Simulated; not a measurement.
# SiO2 (P3_221): V_O, q = +1, part 2 of 2

How does the lattice of SiO2 (P3_221) respond to V_O at charge +1, and which states lie at the filling edge? The model is a cell of 72 host atoms with 1 O taken out.

Plane-wave PAW DFT, PBEsol; relaxation and single points of a defect supercell at fixed charge in a uniform background.

So far: Set-up; Relaxation, PBEsol.

**3. Single point**

Level of this step: plane-wave PAW DFT, PBEsol; single point of a charged defect supercell on the structure relaxed with PBEsol; PAW set soft_1.

The relaxed structure is kept and the sampling changed to a 2×2×2 shifted mesh. This run also reports how far each state near the gap is spread, and the spin density at the nuclei.

The sampling is now a 2×2×2 shifted mesh.

Contents of qp1_M1.point/input.yaml:

```yaml
crystal:
  checkpoint: "../qp1_M1.relax.run"
  host: checkpoint
total_charge: 1
basis:
  ecutwfc: 420
  xc_grid: 2
hamiltonian:
  xc: pbesol
  pseudopotentials: { kind: paw, paw: { folder: soft_1 }, xc_functional: pbe }
kpoints:
  mp_grid: { grid: [2, 2, 2], shift: [0.5, 0.5, 0.5] }
magnetization:
  spin_polarized: true
  initial_magnetization: 1
  spin_locking: { lock_magnetization: hard }
scf:
  occupations: { method: fermi_dirac, width: 0.01 }
  max_iter: 100
output:
  forces: true
  eigenvalues: true
  charged_corrections:
    epsilon: [2.49, 2.49, 2.52]
    static_epsilon: [4.63, 4.63, 4.85]
    defect_position: [0.293754, 0.427321, 0.440657]
  eigenstates: { localisation: true }
  populations: true
  efg: {}
checkpoint:
  read: "../qp1_M1.relax.run"
  write: "../qp1_M1.point.run"
  compress: false
  write_wavefunctions: false
  write_every: 100000
```

Run with:

```
$ dft run input.yaml --threads 4 --pin off --max-ram 7536MiB --backend cpu --events-out ev --progress --plain --runs-dir out
```

Numbers of over 12 decimals in the logs are rounded to 6 here.

Log:

```text
[...]
crystal.checkpoint: the structure is that of <dir>, a `relax` run, at its step 8: its result, under pbesol at a charge of 1 e; 71 atoms read, 0 with a starting moment; crystal.structure_sha256 for this input is
[...]
Crystal: 71 atoms, lattice volume = 923.038 Å³
Basis set: ecut = 420 eV, 18049 PW (Γ), exchange–correlation on 144×144×150 points (8 copies of the dense FFT grid, shifted against one another)
Bands: 260, of which v1, the nominal top of the filled ones, is band 189 counted from 1 (188 counted from 0)
Symmetry: 1 space group operations
[...]
k-points: 4 of 8 (time reversal used)
[...]
Stability of the state it starts from, as read at its close in the collinear treatment: not read negative (Ritz values of 1 − χ₀K, real part plus size of imaginary part, from 1.0 to 1.4, by its mixing steps under no symmetry); [...]
Starting moments: Σ|m| = 1 μB on 71 of 71 sites; this step starts from the density that it was given
[...]
iter 1 solved again at ethr=1.33e-7 eV; its pass at ethr=3.10e-3 eV (dr2=5.00e-4 eV) is discarded
[...]
SCF iter   5: F=-41358.373771 eV  HF=-41358.373771 eV  |F-HF|=5.08e-9  |Δ(HF+E_count)|=   3.58e-8  Δρ=6.55e-7 (↑6.55e-7 ↓6.55e-7)  dr2=1.22e-8  dr2_m=5.47e-11  M=1.000 μB ∫|m|=1.034 μB  ethr=1.86e-11  ⟨swp⟩=3.5  Hψ=5063  notcnv=0
SCF 1 converged in 5 iterations: F = -41358.373771 eV  dr2 = 1.22e-8
[...]
SCF converged after 5 iterations
Magnetization: 1.0000 μB (189.0000 up, 188.0000 down)
Absolute magnetization: 1.0375 μB (∫|ρ↑−ρ↓|, with the PAW one-centre terms)
[...]
Per-site moments (μB) at R_I (Å): [(0.000583933, 0.664670), (-3.867643693501305e-6, 0.667385), (0.00139191, 0.664353), [... 68 left out ...]
Free energy (F): -41358.373771 eV
[...]
Internal energy: -41358.373771 eV  (E = F + TS)
E sigma→0 (E₀):  -41358.373771 eV
Fermi energy:    3.446939 (↑ 5.091307, ↓ 3.134936) eV
[...]
--- Forces (eV/Å), atoms counted from 1 ---
  atom   1  Si    -0.00730446    -0.00920758    -0.00594570
  atom   2  Si     0.00142009     0.00298315    -0.00059771
  [... 1 atom left out ...]
  atom   4  O     -0.00149517     0.00067595    -0.00103998
  [... 1 atom left out ...]
  atom   6  O      0.00929770    -0.00227843    -0.00024309
  [... 3 atoms left out ...]
  atom  10  Si     0.00502855     0.00680512    -0.00792446
  [... 3 atoms left out ...]
  atom  14  O     -0.01259780    -0.01095202     0.00059877
  [... 1 atom left out ...]
  atom  16  O      0.00308769     0.00271431     0.00262929
  [... 3 atoms left out ...]
  atom  20  Si     0.00576153    -0.00733526     0.00599875
  [... 3 atoms left out ...]
  atom  24  O     -0.00726136     0.00693444     0.00182793
  [... 1 atom left out ...]
  atom  26  O      0.00841595     0.01039104     0.00079287
  [... 1 atom left out ...]
  atom  28  Si    -0.00306283     0.00182200     0.00290780
  [... 6 atoms left out ...]
  atom  35  O      0.00895054     0.00296956     0.00579091
  [... 36 atoms left out ...]
  max |Σ_I F_I| component: 6.92e-5 eV/Å
--- PAW observables at the nuclei: V_zz in 10²¹ V/m², potentials from the cell's mean, atoms counted from 1 ---
  [... 6 lines on atoms farther from the defect left out ...]
  atom   4  O  V_zz =    +9.227637   η = 0.0697   by run symmetry: allowed
            electrostatic potential = -617.859357 V   contact ρ = 2144.710400 e/Å³   contact ρ_s (e/Å³): all electrons +0.396504, valence +0.490022
  [... 2 lines on atoms farther from the defect left out ...]
  atom   6  O  V_zz =    +9.821165   η = 0.1760   by run symmetry: allowed
[...]
atom  10  Si V_zz =    +5.540677   η = 0.0985   by run symmetry: allowed
[...]
atom  14  O  V_zz =    +9.778861   η = 0.4323   by run symmetry: allowed
[...]
atom  16  O  V_zz =    +9.912461   η = 0.3756   by run symmetry: allowed
[...]
atom  20  Si V_zz =    +5.743128   η = 0.2254   by run symmetry: allowed
[...]
atom  24  O  V_zz =   +10.018764   η = 0.2846   by run symmetry: allowed
[...]
atom  26  O  V_zz =    +9.780231   η = 0.1288   by run symmetry: allowed
[...]
atom  28  Si V_zz =    +1.956938   η = 0.7504   by run symmetry: allowed
[...]
atom  35  O  V_zz =    +9.181702   η = 0.2365   by run symmetry: allowed
[...]
F Makov-Payne    = n/a  (the rows are of the electrons' constant alone; dft place-levels tells what screens the charge)
[...]
--- Band table (eV; the first three rows and the last of 8) ---
[...]
[... further k-points left out ...]
--- Löwdin populations: 71 sites ---
  site symbol       q [e]    m [muB]
     0     Si      2.2882     0.0033
     1     Si      2.2910     0.0000
  [... 1 atom left out ...]
     3      O      6.6987     0.0664
  [... 1 atom left out ...]
     5      O      6.7061     0.0490
  [... 3 atoms left out ...]
     9     Si      2.4930     0.3163
  [... 3 atoms left out ...]
    13      O      6.7017     0.0646
  [... 1 atom left out ...]
    15      O      6.7121     0.0260
  [... 3 atoms left out ...]
    19     Si      2.4775     0.2708
  [... 3 atoms left out ...]
    23      O      6.7045     0.0493
  [... 1 atom left out ...]
    25      O      6.7035     0.0344
  [... 1 atom left out ...]
    27     Si      2.2830     0.0027
  [... 6 atoms left out ...]
    34      O      6.7407     0.0008
  [... 36 atoms left out ...]
  spilling = 0.013902 (of n_electrons = 377.000000)
```

Wall time 2.6 min (4 threads of Arm Neoverse V1, shared host); peak memory 4.7 GiB.

Under PBEsol at a 2×2×2 shifted mesh the largest force component on this structure is 0.02 eV/Å.

From eigenstates.tsv, first k-point; energies on the run's zero. The participation number counts the atoms that a state is spread over, of 71; bands count from 0.

| spin | band | energy (eV) | occupation | participation | largest share on | share |
| --- | --- | --- | --- | --- | --- | --- |
| down | 182 | 2.049 | 1.00 | 33.9 | O61 | 0.07 |
| down | 183 | 2.065 | 1.00 | 31.8 | O41 | 0.06 |
| down | 184 | 2.089 | 1.00 | 24.0 | O67 | 0.09 |
| down | 185 | 2.138 | 1.00 | 35.9 | O33 | 0.05 |
| down | 186 | 2.170 | 1.00 | 32.8 | O68 | 0.06 |
| down | 187 | 2.186 | 1.00 | 29.7 | O71 | 0.07 |
| down | 188 | 4.085 | 0.00 | 5.4 | Si10 | 0.29 |
| down | 189 | 8.173 | 0.00 | 6.9 | Si20 | 0.26 |
| down | 190 | 8.745 | 0.00 | 66.4 | O68 | 0.02 |
| down | 191 | 9.325 | 0.00 | 55.7 | Si20 | 0.04 |
| down | 192 | 9.550 | 0.00 | 49.7 | Si20 | 0.06 |
| up | 183 | 2.060 | 1.00 | 32.5 | O7 | 0.06 |
| up | 184 | 2.087 | 1.00 | 24.0 | O67 | 0.09 |
| up | 185 | 2.135 | 1.00 | 35.5 | O33 | 0.05 |
| up | 186 | 2.167 | 1.00 | 33.2 | O68 | 0.05 |
| up | 187 | 2.184 | 1.00 | 30.1 | O71 | 0.07 |
| up | 188 | 2.815 | 1.00 | 6.9 | Si10 | 0.25 |
| up | 189 | 7.392 | 0.00 | 5.2 | Si20 | 0.30 |
| up | 190 | 8.693 | 0.00 | 62.7 | Si20 | 0.03 |
| up | 191 | 9.180 | 0.00 | 30.4 | Si20 | 0.09 |
| up | 192 | 9.426 | 0.00 | 33.1 | Si20 | 0.09 |
| up | 193 | 9.571 | 0.00 | 33.4 | Si10 | 0.09 |

Under PBEsol at the first k-point of a 2×2×2 shifted mesh, the highest filled state is spin up, spread over 7 of 71 atoms, and the lowest empty one, 1.27 eV above it, is spin down, spread over 5 of 71 atoms.

Löwdin populations of the atoms near the centre, and their excess over far atoms of the same element, which can also hold differences between inequivalent host sites (the log counts sites from 0):

| atom | distance from the centre (Å) | electrons | excess |
| --- | --- | --- | --- |
| Si20 | 1.56 | 2.477 | 0.187 |
| Si10 | 1.66 | 2.493 | 0.203 |
| O24 | 2.27 | 6.704 | -0.032 |
| O14 | 2.49 | 6.702 | -0.035 |
| O16 | 2.52 | 6.712 | -0.024 |
| O26 | 2.57 | 6.703 | -0.033 |
| O4 | 2.58 | 6.699 | -0.038 |
| O6 | 2.71 | 6.706 | -0.030 |

The largest moments in the atoms' spheres: O4 0.05, O14 0.05, O6 0.04, O24 0.04, Si10 0.03, Si20 0.03 μB.

Isotropic hyperfine couplings from the contact spin densities (Fermi contact term with core polarisation, no dipolar part), the largest:

| atom | isotope | distance from the centre (Å) | contact spin density (e/Å³) | A (MHz) |
| --- | --- | --- | --- | --- |
| Si10 | 29Si | 1.66 | 2.42 | -319.0 |
| Si20 | 29Si | 1.56 | 1.94 | -256.1 |
| O6 | 17O | 2.71 | 0.515 | -46.3 |
| O16 | 17O | 2.52 | 0.443 | -39.8 |
| O4 | 17O | 2.58 | 0.397 | -35.6 |
| O26 | 17O | 2.57 | 0.358 | -32.2 |
| O24 | 17O | 2.27 | 0.330 | -29.6 |
| O14 | 17O | 2.49 | 0.274 | -24.6 |
| Si45 | 29Si | 4.15 | 0.0956 | -12.6 |
| Si3 | 29Si | 4.24 | 0.0925 | -12.2 |

From the caveats of place-levels on the PBEsol run of this state at a 2×2×2 shifted mesh, each cut to its opening words:

- charge +1 (1 μB): its displacements don't fall off away from the defect: farther atoms stand 0.042 Å off the host's places
- charge +1 (1 μB): flagged: stability check not made

**4. Summary of results**

- charge: +1
- total moment: 1.00 μB, locked in the input
- energy gained in the first finished relaxation of this state as set up: 3.58 eV, from the randomly displaced start
- largest displacement from the ideal sites: 0.43 Å
- atoms nearest to the centre: Si 1.56, Si 1.66, O 2.27, O 2.49, O 2.52, O 2.57, O 2.58 Å
- highest filled state at the first k-point: spin up, spread over 7 of 71 atoms
- lowest empty state at the first k-point: 1.27 eV above it, spin down, spread over 5 of 71 atoms
- largest contact hyperfine coupling: -319 MHz (29Si, Si10)

At charge +1 the cell relaxes by 3.58 eV from its start (a figure that depends in part on that start) in its first finished relaxation; after the last one (PBEsol) atoms stand up to 0.43 Å from the ideal sites; at the first k-point the highest filled state is spread over 7 of 71 atoms and the lowest empty one lies 1.27 eV above it. place-levels (PBEsol) holds charge +1 at 1 μB, and puts (+2/+1) at 2.61 eV (no change of the lowest state) and (+1/0) at 0.42 eV (no change of the lowest state) above the valence top, with a gap of 5.72 eV. The energy fell by 3.580 eV from the randomly displaced start; against the sites as typed, O24 ends farthest off, by 0.43 Å. Against a neutral run at the same places, place-levels reads the difference in charge as narrow (1.07 Å where it is widest against the cell, wide from 1.48 Å); the carrier so read can be that of either run. What this leaves open: PBEsol makes the gap too small and tends to spread out bound carriers.

[Logs are printed without paths, hosts, clocks, repeated set-up lines and the standing remarks that a program may print on its own settings, such as how far it seeks lower states.]

[Hosts, paths, dates, database ids (printed as entryN), source tags and the programs' standing remarks are cut or masked in the printed files.]

[A defect's name tells the site on which it was built; relaxed atoms can leave that site.]

[For some hosts the program warned that the k-mesh of the response run may be too coarse for force constants and the static dielectric constant; such warnings are not shown here.]
